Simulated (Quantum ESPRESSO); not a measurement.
# Carriers in MgO, part 4 of 6

Wanted: the gap, valleys, effective masses and constant-relaxation-time transport of MgO.

Quantum ESPRESSO 7.5; DFT PBEsol, scalar-relativistic, plane waves, PseudoDojo norm-conserving pseudopotentials.

So far, gap on the ground-state mesh (eV): step 2 (a first look on a coarse mesh) 3.35; step 3 (relaxation) 3.31. The relaxed cell has a = 3.492, c = 4.194 Å (conventional setting).

### Step 5. Bands over the whole zone

A mesh of 18×18×14 points at fixed density shows where the extrema lie and feeds the interpolation.

The input, nscf.in:

```
&CONTROL
  verbosity = 'high'
  calculation = 'nscf'
  prefix      = 'x'
  outdir      = './tmp'
  pseudo_dir  = './pseudo'
/
&SYSTEM
  nbnd = 26
  ibrav       = 0
  nat         = 4
  ntyp        = 2
  ecutwfc     = 84.0
  occupations = 'fixed'
/
&ELECTRONS
  diago_full_acc = .true.
  diago_thr_init = 1.0d-9
  conv_thr         = 1.0d-12
  mixing_beta      = 0.7
  electron_maxstep = 100
/
ATOMIC_SPECIES
 Mg     24.3050  Mg.upf
 O      15.9990  O.upf
CELL_PARAMETERS angstrom
     3.492436128    0.000000000    0.000000000
    -1.746218064    3.024538408    0.000000000
     0.000000000    0.000000000    4.194192828
ATOMIC_POSITIONS crystal
 Mg     0.666666667   0.333333333   0.750000000
 Mg     0.333333333   0.666666667   0.250000000
 O      0.666666667   0.333333333   0.250000000
 O      0.333333333   0.666666667   0.750000000
K_POINTS automatic
 18 18 14 0 0 0
```

Command:

```sh
$ OMP_NUM_THREADS=1 mpirun -n 4 pw.x -nk 4 -in nscf.in > nscf.out
```

The log of the run:

```text
[banner, memory and clock lines left out]
Program PWSCF v.7.5

     Atomic positions and unit cell read from directory:
     ./tmp/x.save/

     Message from routine setup:
     using ibrav=0 with symmetry is DISCOURAGED, use correct ibrav instead

     G-vector sticks info

     bravais-lattice index     =            0
     lattice parameter (alat)  =       6.5997  a.u.
     unit-cell volume          =     298.9734 (a.u.)^3
     number of atoms/cell      =            4
     number of atomic types    =            2
     number of electrons       =        32.00
     number of Kohn-Sham states=           26
     kinetic-energy cutoff     =      84.0000  Ry
     charge density cutoff     =     336.0000  Ry
     Exchange-correlation= PBESOL
                           (   1   4  10   8   0   0   0)

     celldm(1)=   6.599748  celldm(2)=   0.000000  celldm(3)=   0.000000
     celldm(4)=   0.000000  celldm(5)=   0.000000  celldm(6)=   0.000000

     crystal axes: (cart. coord. in units of alat)
               a(1) = (   1.000000   0.000000   0.000000 )
               a(2) = (  -0.500000   0.866025   0.000000 )
               a(3) = (   0.000000   0.000000   1.200936 )

     reciprocal axes: (cart. coord. in units 2 pi/alat)
               b(1) = (  1.000000  0.577350 -0.000000 )
               b(2) = (  0.000000  1.154701  0.000000 )
               b(3) = (  0.000000 -0.000000  0.832684 )

     PseudoPot. # 1 for Mg read from file:
     ./pseudo/Mg.upf
     Pseudo is Norm-conserving, Zval = 10.0
     Using radial grid of 1510 points,  4 beta functions with:
                l(1) =   0
                l(2) =   0
                l(3) =   1
                l(4) =   1

     PseudoPot. # 2 for O  read from file:
     ./pseudo/O.upf
     Pseudo is Norm-conserving + core correction, Zval =  6.0
     Using radial grid of  936 points,  5 beta functions with:
                l(1) =   0
                l(2) =   0
                l(3) =   1
                l(4) =   1
                l(5) =   2

     atomic species   valence    mass     pseudopotential
     Mg               10.00    24.30500     Mg( 1.00)
     O                 6.00    15.99900     O ( 1.00)

     24 Sym. Ops., with inversion, found (12 have fractional translation)

   Cartesian axes

     site n.     atom                  positions (alat units)
         1        Mg     tau(   1) = (   0.5000000   0.2886751   0.9007021  )
         2        Mg     tau(   2) = (  -0.0000000   0.5773503   0.3002340  )
         3        O      tau(   3) = (   0.5000000   0.2886751   0.3002340  )
         4        O      tau(   4) = (  -0.0000000   0.5773503   0.9007021  )

   Crystallographic axes

     site n.     atom                  positions (cryst. coord.)
         1        Mg     tau(   1) = (  0.6666667  0.3333333  0.7500000  )
         2        Mg     tau(   2) = (  0.3333333  0.6666667  0.2500000  )
         3        O      tau(   3) = (  0.6666667  0.3333333  0.2500000  )
         4        O      tau(   4) = (  0.3333333  0.6666667  0.7500000  )

     number of k points=   296
                       cart. coord. in units 2pi/alat
        k(    1) = (   0.0000000   0.0000000   0.0000000), wk =   0.0004409
        k(    2) = (   0.0000000   0.0000000   0.0594774), wk =   0.0008818
        k(    3) = (   0.0000000   0.0000000   0.1189548), wk =   0.0008818
        k(    4) = (   0.0000000   0.0000000   0.1784322), wk =   0.0008818
        k(    5) = (   0.0000000   0.0000000   0.2379096), wk =   0.0008818
        k(    6) = (   0.0000000   0.0000000   0.2973870), wk =   0.0008818
        [...]

                       cryst. coord.
        k(    1) = (   0.0000000   0.0000000   0.0000000), wk =   0.0004409
        k(    2) = (   0.0000000   0.0000000   0.0714286), wk =   0.0008818
        k(    3) = (   0.0000000   0.0000000   0.1428571), wk =   0.0008818
        k(    4) = (   0.0000000   0.0000000   0.2142857), wk =   0.0008818
        k(    5) = (   0.0000000   0.0000000   0.2857143), wk =   0.0008818
        k(    6) = (   0.0000000   0.0000000   0.3571429), wk =   0.0008818
        [...]

     Dense  grid:    31061 G-vectors     FFT dimensions: (  40,  40,  48)

     Dynamical RAM for                 wfc:       1.54 MB

     Dynamical RAM for     wfc (w. buffer):       1.54 MB

     Dynamical RAM for           str. fact:       0.95 MB

     Dynamical RAM for           local pot:       0.00 MB

     Dynamical RAM for          nlocal pot:       2.49 MB

     Dynamical RAM for                qrad:       2.10 MB

     Dynamical RAM for          rho,v,vnew:       3.18 MB

     Dynamical RAM for           G-vectors:       2.01 MB

     Dynamical RAM for          h,s,v(r/c):       0.12 MB

     Dynamical RAM for          <psi|beta>:       0.02 MB

     Dynamical RAM for                 psi:       3.08 MB

     Dynamical RAM for                hpsi:       3.08 MB

     Dynamical RAM for      wfcinit/wfcrot:       3.10 MB

     The potential is recalculated from file :
     ./tmp/x.save/charge-density

     Starting wfcs are   18 randomized atomic wfcs +    8 random wfcs

     Band Structure Calculation
     Davidson diagonalization with overlap

     Computing kpt #:     1  of    74 on this pool

     Computing kpt #:     2  of    74 on this pool

     Computing kpt #:     3  of    74 on this pool

     Computing kpt #:     4  of    74 on this pool

     Computing kpt #:     5  of    74 on this pool

     Computing kpt #:     6  of    74 on this pool

     Computing kpt #:     7  of    74 on this pool

     Computing kpt #:     8  of    74 on this pool

     Computing kpt #:     9  of    74 on this pool

     Computing kpt #:    10  of    74 on this pool

     Computing kpt #:    11  of    74 on this pool

     Computing kpt #:    12  of    74 on this pool

     Computing kpt #:    13  of    74 on this pool

     Computing kpt #:    14  of    74 on this pool

     Computing kpt #:    15  of    74 on this pool

     Computing kpt #:    16  of    74 on this pool

[...]
Computing kpt #:    67  of    74 on this pool

     Computing kpt #:    68  of    74 on this pool

     Computing kpt #:    69  of    74 on this pool

     Computing kpt #:    70  of    74 on this pool

     Computing kpt #:    71  of    74 on this pool

     Computing kpt #:    72  of    74 on this pool

     Computing kpt #:    73  of    74 on this pool

     Computing kpt #:    74  of    74 on this pool

     ethr =  1.00E-09,  avg # of iterations = 25.4

     End of band structure calculation

          k = 0.0000 0.0000 0.0000 (  3899 PWs)   bands (ev):

   -65.9881 -65.9758 -33.0002 -32.9818 -32.9818 -32.9549 -32.9549 -32.9254
   -10.8294  -9.4215   2.3056   4.2221   4.2221   5.1470   5.1470   5.9421
     9.2474  15.2854  17.9649  18.3538  18.3538  21.4495  21.4495  21.5132
    21.5132  22.2388

          k = 0.0000 0.0000 0.0595 (  3899 PWs)   bands (ev):

   -65.9880 -65.9759 -32.9994 -32.9814 -32.9814 -32.9553 -32.9553 -32.9265
   -10.8115  -9.4385   2.3280   4.2328   4.2328   5.1346   5.1346   5.8346
     9.3612  15.1820  18.0703  18.3297  18.3297  21.2868  21.2868  21.6272
    21.6272  22.2804

          k = 0.0000 0.0000 0.1190 (  3911 PWs)   bands (ev):

   -65.9875 -65.9764 -32.9970 -32.9804 -32.9804 -32.9563 -32.9563 -32.9296
   -10.7589  -9.4888   2.3963   4.2645   4.2645   5.0980   5.0980   5.5511
     9.6654  14.8976  18.2766  18.2766  18.3675  20.8871  20.8871  21.9460
    21.9460  22.3951

          k = 0.0000 0.0000 0.1784 (  3923 PWs)   bands (ev):

   -65.9868 -65.9771 -32.9930 -32.9788 -32.9788 -32.9578 -32.9578 -32.9345
   -10.6740  -9.5705   2.5133   4.3160   4.3160   5.0394   5.0394   5.1657
    10.0917  14.4830  18.2347  18.2347  18.8223  20.3923  20.3923  22.4184
    22.4184  22.5474

     [... levels at further points cut ...]
          k = 0.3333 0.5774-0.4163 (  3864 PWs)   bands (ev):

   -65.9811 -65.9811 -33.0101 -33.0101 -32.9768 -32.9768 -32.9356 -32.9356
    -9.7705  -9.7705   2.3432   2.3432   3.4605   3.4605   5.5689   5.5689
    13.9419  13.9419  16.6528  16.6528  18.8826  18.8826  23.3818  23.3818
    24.0706  24.0706

     highest occupied, lowest unoccupied level (ev):     5.9421    9.2474

     XML data file, pseudopotentials, collected wavefunctions
```

Run time: 49 s. Hardware: 4 MPI ranks of Arm Neoverse V1, shared host; peak memory 0.08 GiB.

This step gave:

| Item | Value |
| --- | --- |
| gap on the band mesh | 3.305 eV |

### Step 6. Bands along a path

The levels are followed along a path through the zone.

A path through the symmetry points, for the eye.

bands.in, as its differences from nscf.in of step 5:

```diff
@@ -2,3 +2,3 @@
   verbosity = 'high'
-  calculation = 'nscf'
+  calculation = 'bands'
   prefix      = 'x'
@@ -34,3 +34,12 @@
  O      0.333333333   0.666666667   0.750000000
-K_POINTS automatic
- 18 18 14 0 0 0
+K_POINTS crystal
+ 75
+   0.000000000  0.000000000  0.000000000 1
+   0.062500000  0.000000000  0.000000000 1
+   0.125000000  0.000000000  0.000000000 1
+   0.187500000  0.000000000  0.000000000 1
+   0.250000000  0.000000000  0.000000000 1
+   0.312500000  0.000000000  0.000000000 1
+   0.375000000  0.000000000  0.000000000 1
+   0.437500000  0.000000000  0.000000000 1
+      [... 67 more points cut here ...]
```

Command:

```sh
$ OMP_NUM_THREADS=1 mpirun -n 4 pw.x -nk 4 -in bands.in > bands.out
```

The log of the run:

```text
[banner, memory and clock lines left out]
Program PWSCF v.7.5

     Atomic positions and unit cell read from directory:
     ./tmp/x.save/

     Message from routine setup:
     using ibrav=0 with symmetry is DISCOURAGED, use correct ibrav instead

     G-vector sticks info

     bravais-lattice index     =            0
     lattice parameter (alat)  =       6.5997  a.u.
     unit-cell volume          =     298.9734 (a.u.)^3
     number of atoms/cell      =            4
     number of atomic types    =            2
     number of electrons       =        32.00
     number of Kohn-Sham states=           26
     kinetic-energy cutoff     =      84.0000  Ry
     charge density cutoff     =     336.0000  Ry
     Exchange-correlation= PBESOL
                           (   1   4  10   8   0   0   0)

     celldm(1)=   6.599748  celldm(2)=   0.000000  celldm(3)=   0.000000
     celldm(4)=   0.000000  celldm(5)=   0.000000  celldm(6)=   0.000000

     crystal axes: (cart. coord. in units of alat)
               a(1) = (   1.000000   0.000000   0.000000 )
               a(2) = (  -0.500000   0.866025   0.000000 )
               a(3) = (   0.000000   0.000000   1.200936 )

     reciprocal axes: (cart. coord. in units 2 pi/alat)
               b(1) = (  1.000000  0.577350 -0.000000 )
               b(2) = (  0.000000  1.154701  0.000000 )
               b(3) = (  0.000000 -0.000000  0.832684 )

     PseudoPot. # 1 for Mg read from file:
     ./pseudo/Mg.upf
     Pseudo is Norm-conserving, Zval = 10.0
     Using radial grid of 1510 points,  4 beta functions with:
                l(1) =   0
                l(2) =   0
                l(3) =   1
                l(4) =   1

     PseudoPot. # 2 for O  read from file:
     ./pseudo/O.upf
     Pseudo is Norm-conserving + core correction, Zval =  6.0
     Using radial grid of  936 points,  5 beta functions with:
                l(1) =   0
                l(2) =   0
                l(3) =   1
                l(4) =   1
                l(5) =   2

     atomic species   valence    mass     pseudopotential
     Mg               10.00    24.30500     Mg( 1.00)
     O                 6.00    15.99900     O ( 1.00)

     24 Sym. Ops., with inversion, found (12 have fractional translation)

   Cartesian axes

     site n.     atom                  positions (alat units)
         1        Mg     tau(   1) = (   0.5000000   0.2886751   0.9007021  )
         2        Mg     tau(   2) = (  -0.0000000   0.5773503   0.3002340  )
         3        O      tau(   3) = (   0.5000000   0.2886751   0.3002340  )
         4        O      tau(   4) = (  -0.0000000   0.5773503   0.9007021  )

   Crystallographic axes

     site n.     atom                  positions (cryst. coord.)
         1        Mg     tau(   1) = (  0.6666667  0.3333333  0.7500000  )
         2        Mg     tau(   2) = (  0.3333333  0.6666667  0.2500000  )
         3        O      tau(   3) = (  0.6666667  0.3333333  0.2500000  )
         4        O      tau(   4) = (  0.3333333  0.6666667  0.7500000  )

     number of k points=    75
                       cart. coord. in units 2pi/alat
        k(    1) = (   0.0000000   0.0000000   0.0000000), wk =   0.0266667
        k(    2) = (   0.0625000   0.0360844   0.0000000), wk =   0.0266667
        k(    3) = (   0.1250000   0.0721688   0.0000000), wk =   0.0266667
        k(    4) = (   0.1875000   0.1082532   0.0000000), wk =   0.0266667
        k(    5) = (   0.2500000   0.1443376   0.0000000), wk =   0.0266667
        k(    6) = (   0.3125000   0.1804220   0.0000000), wk =   0.0266667
        [...]

                       cryst. coord.
        k(    1) = (   0.0000000   0.0000000   0.0000000), wk =   0.0266667
        k(    2) = (   0.0625000   0.0000000   0.0000000), wk =   0.0266667
        k(    3) = (   0.1250000   0.0000000   0.0000000), wk =   0.0266667
        k(    4) = (   0.1875000   0.0000000   0.0000000), wk =   0.0266667
        k(    5) = (   0.2500000   0.0000000   0.0000000), wk =   0.0266667
        k(    6) = (   0.3125000   0.0000000   0.0000000), wk =   0.0266667
        [...]

     Dense  grid:    31061 G-vectors     FFT dimensions: (  40,  40,  48)

     Dynamical RAM for                 wfc:       1.54 MB

     Dynamical RAM for     wfc (w. buffer):       1.54 MB

     Dynamical RAM for           str. fact:       0.95 MB

     Dynamical RAM for           local pot:       0.00 MB

     Dynamical RAM for          nlocal pot:       2.49 MB

     Dynamical RAM for                qrad:       2.10 MB

     Dynamical RAM for          rho,v,vnew:       3.18 MB

     Dynamical RAM for           G-vectors:       2.01 MB

     Dynamical RAM for          h,s,v(r/c):       0.12 MB

     Dynamical RAM for          <psi|beta>:       0.02 MB

     Dynamical RAM for                 psi:       3.08 MB

     Dynamical RAM for                hpsi:       3.08 MB

     Dynamical RAM for      wfcinit/wfcrot:       3.10 MB

     The potential is recalculated from file :
     ./tmp/x.save/charge-density

     Starting wfcs are   18 randomized atomic wfcs +    8 random wfcs

     Band Structure Calculation
     Davidson diagonalization with overlap

     Computing kpt #:     1  of    19 on this pool

     Computing kpt #:     2  of    19 on this pool

     Computing kpt #:     3  of    19 on this pool

     Computing kpt #:     4  of    19 on this pool

     Computing kpt #:     5  of    19 on this pool

     Computing kpt #:     6  of    19 on this pool

     Computing kpt #:     7  of    19 on this pool

     Computing kpt #:     8  of    19 on this pool

     Computing kpt #:     9  of    19 on this pool

     Computing kpt #:    10  of    19 on this pool

     Computing kpt #:    11  of    19 on this pool

     Computing kpt #:    12  of    19 on this pool

     Computing kpt #:    13  of    19 on this pool

     Computing kpt #:    14  of    19 on this pool

     Computing kpt #:    15  of    19 on this pool

     Computing kpt #:    16  of    19 on this pool

     Computing kpt #:    17  of    19 on this pool

     Computing kpt #:    18  of    19 on this pool

     Computing kpt #:    19  of    19 on this pool

     ethr =  1.00E-09,  avg # of iterations = 23.3

     End of band structure calculation

          k = 0.0000 0.0000 0.0000 (  3899 PWs)   bands (ev):

   -65.9881 -65.9758 -33.0002 -32.9818 -32.9818 -32.9549 -32.9549 -32.9254
   -10.8294  -9.4215   2.3056   4.2221   4.2221   5.1470   5.1470   5.9421
     9.2474  15.2854  17.9649  18.3538  18.3538  21.4495  21.4495  21.5132
    21.5132  22.2388

          k = 0.0625 0.0361 0.0000 (  3883 PWs)   bands (ev):

   -65.9880 -65.9758 -32.9995 -32.9822 -32.9821 -32.9557 -32.9549 -32.9260
   -10.8090  -9.4238   2.3363   4.1611   4.1892   5.0341   5.1669   5.9104
     9.4299  15.3897  17.8987  18.0798  18.4274  21.2661  21.2877  21.2990
    21.5187  22.6062

          k = 0.1250 0.0722 0.0000 (  3899 PWs)   bands (ev):

   -65.9876 -65.9761 -32.9975 -32.9836 -32.9831 -32.9579 -32.9547 -32.9277
   -10.7494  -9.4319   2.4271   3.9703   4.1032   4.7805   5.2158   5.8168
     9.9039  15.6834  17.4763  17.6833  18.6404  20.7942  20.8027  20.8923
    21.7260  23.4973

          k = 0.1875 0.1083 0.0000 (  3879 PWs)   bands (ev):

   -65.9870 -65.9765 -32.9943 -32.9856 -32.9845 -32.9612 -32.9544 -32.9306
   -10.6555  -9.4482   2.5743   3.6534   3.9899   4.5264   5.2740   5.6658
    10.5337  16.0666  16.8758  17.3085  18.9691  20.2246  20.2566  20.5851
    22.0719  24.6241

     [... levels at further points cut ...]
          k = 0.3333 0.5774 0.0000 (  3900 PWs)   bands (ev):

   -65.9811 -65.9811 -32.9977 -32.9824 -32.9824 -32.9613 -32.9613 -32.9560
    -9.8515  -9.8515   2.3098   3.7561   3.7561   4.1336   4.1336   5.0512
    13.0959  14.8241  16.6231  16.6231  19.3442  19.9490  19.9490  21.6642
    21.6642  25.7400

     XML data file, pseudopotentials, collected wavefunctions
```

Elapsed: 13 s, on 4 MPI ranks; peak memory 0.09 GiB; 53 s of CPU time.

The electronic bands at the labelled points (eV, zero at the Fermi or highest occupied level of the dense run; v1 is the highest filled band, c1 the lowest empty one):

```
    point     v4     v3     v2     v1    c1     c2
        Γ  -1.72  -0.80  -0.80   0.00  3.31   9.34
  halfway  -2.07  -1.62  -0.61  -0.48  5.27  10.01
        M  -2.33  -1.97  -1.29  -0.52  6.85   8.95
  halfway  -2.22  -1.99  -1.42  -0.72  7.01   9.25
        K  -2.19  -1.81  -1.81  -0.89  7.15   8.88
  halfway  -2.35  -1.53  -0.70  -0.62  5.70  10.00
        Γ  -1.72  -0.80  -0.80   0.00  3.31   9.34
  halfway  -1.59  -0.99  -0.94  -0.94  4.39   8.30
        A  -1.27  -1.27  -1.27  -1.27  6.33   6.33
  halfway  -1.41  -1.41  -0.92  -0.92  6.81   6.81
        L  -1.53  -1.53  -0.81  -0.81  7.17   7.17
  halfway  -2.06  -2.06  -0.52  -0.52  7.55   7.55
        H  -2.48  -2.48  -0.37  -0.37  8.00   8.00
  halfway  -1.63  -1.63  -0.76  -0.76  6.99   6.99
        A  -1.27  -1.27  -1.27  -1.27  6.33   6.33
jump to L  -1.53  -1.53  -0.81  -0.81  7.17   7.17
  halfway  -2.11  -1.72  -0.85  -0.62  6.96   7.78
        M  -2.33  -1.97  -1.29  -0.52  6.85   8.95
jump to H  -2.48  -2.48  -0.37  -0.37  8.00   8.00
  halfway  -3.14  -1.43  -0.85  -0.85  7.39   8.64
        K  -2.19  -1.81  -1.81  -0.89  7.15   8.88
```

The electronic bands as a text plot (rows in eV, shown from -4.0 to 6.3 only):

```
    6.1 |                         +                   +
    5.7 |    +          +        +
    5.3 |   +
    4.8 |                +      +
    4.4 |  +                   +
    4.0 | +               +
    3.5 |+                 ++++
    3.1 |
    2.7 |
    2.2 |
    1.8 |
    1.4 |
    1.0 |
    0.5 |
    0.1 |*                 ***
   -0.3 | *** ***        **   *             *****          **
   -0.8 |******  ***************      ******     ***   ****  ** *
   -1.2 | *    ***    *  **    *******              *****  *   *
   -1.6 |*****    *******  ******     *****       **    *    ** *
   -2.1 | ************   **      *         **   **     ******
   -2.5 |  ** ****** *****        **         ***     **   **   **
   -2.9 |    *         **        *  **             **    *  *
   -3.3 | *** **      ** **    **     *           *    **    ***
   -3.8 |*      ******     ****        ***********     ******   *
         Γ      M   K        Γ    A      L   H       A|L  M|H   K
```

On this path the gap is direct, 3.31 eV, with the valence top at Γ and the conduction bottom at Γ.

[end of part 4 of 6]

[Launcher and loader lines and one remark on files are left out of these logs.]

[Logs are printed without paths, hosts, clocks, repeated set-up lines and the standing remarks that a program may print on its own settings, such as how far it seeks lower states.]

[Hosts, paths, dates, database ids (printed as entryN), source tags and the programs' standing remarks are cut or masked in the printed files.]
